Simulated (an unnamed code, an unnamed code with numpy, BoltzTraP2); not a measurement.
# BN: deformation potentials from strained cells, part 2 of 2

What does a small strain do to the gap and valleys of BN?

unnamed code; DFT PBEsol, scalar-relativistic, plane waves, PAW.

So far. Step 5 (Strained cell: uniform, -0.5 %): The run ends at a pressure of 6.01 GPa. Step 8 (Strained cell: along z, +0.5 %): The run ends at a pressure of 2.10 GPa.

The database entry behind the starting cell differs from later determinations by our own check (about 0.3 % short, minor phase), so it need not match the best structure at ambient conditions.

## 9. Strained cell: along z, -0.5 %

The opposite sign, so that central differences cancel the even orders.

The cell differs from the one that the last finished run ended in (c 6.669 → 6.603 Å).

input.yaml reads:

```yaml
crystal:
  lattice:
    - [2.4982398241, 0.0, 0.0]
    - [-1.249119912, 2.1635391524, 0.0]
    - [0.0, 0.0, 6.6025215]
  atoms:
    - { symbol: B, position: [0.3333333333, 0.6666666667, 0.25] }
    - { symbol: B, position: [0.6666666667, 0.3333333333, 0.75] }
    - { symbol: "N", position: [0.3333333333, 0.6666666667, 0.75] }
    - { symbol: "N", position: [0.6666666667, 0.3333333333, 0.25] }
kpoints:
  mp_grid: { grid: [9, 9, 4] }
hamiltonian:
  xc: pbesol
scf:
  occupations: { method: gaussian, width: 0.01 }
  n_extra_bands: 8
output:
  forces: true
  stress: true
  eigenvalues: true
  eigenstates:
    kpoints:
      - [0.5, 0.5, 0.0]
      - [0.0, 0.5, 0.0]
      - [0.5, 0.0, 0.0]
      - [0.333333333, 0.333333333, 0.5]
      - [0.390990447, 0.304504776, 0.0]
      - [-0.304504776, -0.304504776, 0.0]
      - [-0.304504776, -0.390990447, 0.0]
  write_potential: true
  volumetric_format: npy
```

Started as:

```
> dft run input.yaml --threads 4 --pin off --max-ram 9216MiB --backend cpu --events-out ev --progress --plain --runs-dir out
```

Numbers of over 12 decimals in the logs are rounded to 6 here.

Log:

```text
[...]
Crystal: 4 atoms, lattice volume = 35.687 Å³
Basis set: ecut = 420 eV, 689 PW (Γ), exchange–correlation on 36×36×90 points (8 copies of the dense FFT grid, shifted against one another)
Bands: 16, of which v1, the nominal top of the filled ones, is band 8 counted from 1 (7 counted from 0)
Symmetry: 24 space group operations
[...]
k-points: 36 of 324
[...]
k-point 0: bands = [... 4 lower, 3.4611, 3.4611, 3.5009, 3.5009, 9.8515, 15.0279, 16.3400, 16.3400, ... 4 higher]
  k-point 1: bands = [... 4 lower, 3.4671, 3.4671, 3.4946, 3.4946, 10.5774, 14.1288, 16.3591, 16.3591, ... 4 higher]
  k-point 2: bands = [... 4 lower, 3.4805, 3.4805, 3.4805, 3.4805, 12.2931, 12.2931, 16.4048, 16.4048, ... 4 higher]
  k-point 35: bands = [... 4 lower, -2.3740, -2.3740, 4.7582, 4.7582, 9.3594, 9.3594, 16.5319, 16.5319, ... 4 higher]
[key lines of the parts left out:]
SCF converged after 6 iterations
Free energy (F): -1067.550681 eV
Fermi energy:    6.913579 eV
P = ⅓ Tr σ = 2.2067 GPa (22.067 kbar)
```

Elapsed: 0.97 s, on 4 threads of Intel Xeon Platinum 8259CL at 2.50GHz (Skylake/Cascade Lake), shared host; peak memory 0.35 GiB.

From the run's Fermi level; bands 1 to 8 are filled. Levels at the listed points:

| k1 | k2 | k3 | band 6 (eV) | band 7 (eV) | band 8 (eV) | band 9 (eV) | band 10 (eV) | band 11 (eV) |
| --- | --- | --- | --- | --- | --- | --- | --- | --- |
| 0.5 | 0.5 | 0 | -6.235 | -3.643 | -2.579 | 2.027 | 3.484 | 7.365 |
| 0 | 0.5 | 0 | -6.235 | -3.643 | -2.579 | 2.027 | 3.484 | 7.365 |
| 0.5 | 0 | 0 | -6.235 | -3.643 | -2.579 | 2.027 | 3.484 | 7.365 |
| 0.3333 | 0.3333 | 0.5 | -9.288 | -2.155 | -2.155 | 2.446 | 2.446 | 9.618 |
| 0.391 | 0.3045 | 0 | -9.023 | -2.639 | -2.104 | 2.612 | 2.946 | 8.593 |
| -0.3045 | -0.3045 | 0 | -9.023 | -2.639 | -2.104 | 2.612 | 2.946 | 8.593 |
| -0.3045 | -0.391 | 0 | -9.023 | -2.639 | -2.104 | 2.612 | 2.946 | 8.593 |

The run ends at a pressure of 2.21 GPa.

## 10. Deformation potentials

Levels of different cells share no zero. Differences between bands need none; single edges are taken against the potential at the nuclei.

This step: DFT PBEsol, scalar-relativistic, plane waves, PAW (unnamed code with numpy post-processing).

Numbers from this step:

```
modulus for uniform scaling (Voigt)     : 249.8 GPa
conduction volume potential             : 2.53 eV, from the electrostatic potential at the nuclei
valence volume potential                : 3.475 eV, from the electrostatic potential at the nuclei
longitudinal constants                  : 889.2, 889.2, 22.5 GPa, along x, y and z of the run's Cartesian frame, ions relaxed
effective acoustic potentials           : 2.9, 3.82 eV, electrons and holes, as the scattering model takes them: the volume part, with a shear part where a uniaxial potential or b and d were obtained; below cubic symmetry the r.m.s. over the strain directions that were run, each counted once
bulk modulus                            : 21.8 GPa
volume deformation potential of the gap : -0.945 eV, dE_gap/dlnV
```

Central differences at +-0.005; hydro per unit volume strain; mean over a degenerate set; potential at the nuclei: smooth potential under a Gaussian of 0.2 Å, mean over atoms; neither reference gives absolute potentials. Deformation, by row:

| strain | band | point | kx (Å⁻¹) | ky (Å⁻¹) | kz (Å⁻¹) | dE/d(strain), from the electrostatic potential at the nuclei (eV) | the same from the deepest semicore band (eV) | lowest branch less the mean (eV) | highest branch less the mean (eV) |
| --- | --- | --- | --- | --- | --- | --- | --- | --- | --- |
| hydro | conduction | M | -1.258 | 0.726 | 0 | 2.53 | - | - | - |
| hydro | conduction | H | -1.677 | 0 | -0.473 | 1.197 | - | 0 | 0 |
| hydro | valence | Γ-K 0.91 | -1.532 | 0 | 0 | 3.475 | - | - | - |
| xx | conduction | M | -1.258 | 0.726 | 0 | 1.288 | - | - | - |
| xx | conduction | M | 0 | -1.452 | 0 | 6.156 | - | - | - |
| xx | conduction | H | -1.677 | 0 | -0.473 | 1.51 | - | 0 | 0 |
| xx | valence | Γ-K 0.91 | -1.532 | 0 | 0 | 4.377 | - | - | - |
| xx | valence | Γ-K 0.91 | -0.766 | -1.326 | 0 | 5.845 | - | - | - |
| zz | conduction | M | -1.258 | 0.726 | 0 | 1.75 | - | - | - |
| zz | conduction | H | -1.677 | 0 | -0.473 | 0.562 | - | 0 | 0 |
| zz | valence | Γ-K 0.91 | -1.532 | 0 | 0 | -0.298 | - | - | - |

One per cent more volume, by uniform scaling, moves the gap of 4.14 eV by -9 meV.

## 11. Summary of results

```
modulus for uniform scaling (Voigt)     : 249.8 GPa
conduction volume potential             : 2.53 eV, from the electrostatic potential at the nuclei
valence volume potential                : 3.475 eV, from the electrostatic potential at the nuclei
longitudinal constants                  : 889.2, 889.2, 22.5 GPa, along x, y and z of the run's Cartesian frame, ions relaxed
effective acoustic potentials           : 2.9, 3.82 eV, electrons and holes, as the scattering model takes them: the volume part, with a shear part where a uniaxial potential or b and d were obtained; below cubic symmetry the r.m.s. over the strain directions that were run, each counted once
bulk modulus                            : 21.8 GPa
volume deformation potential of the gap : -0.945 eV, dE_gap/dlnV
```

The gap changes by -0.94 eV per unit of uniform volume strain; no pressure coefficient is given, since the simple scheme used here fails for monoclinic and triclinic cells, for very soft cells and where levels near the edge can cross. Uniform shrinking of the cell opens the gap. Differences between bands need no reference. Shifts of a single edge depend on the reference, and the one used here is not absolute. The cell is held at the given size, where this functional leaves a pressure of 2.1 GPa; gaps, masses and elastic constants belong to that cell. Heavy hole masses rest on level differences of a few meV, which the changing plane-wave count disturbs at this cutoff; they can be off by a quarter.

[Launcher and loader lines and one remark on files are left out of these logs.]

[Logs are printed without paths, hosts, clocks, repeated set-up lines and the standing remarks that a program may print on its own settings, such as how far it seeks lower states.]

[Hosts, paths, dates, database ids (printed as entryN), source tags and the programs' standing remarks are cut or masked in the printed files.]
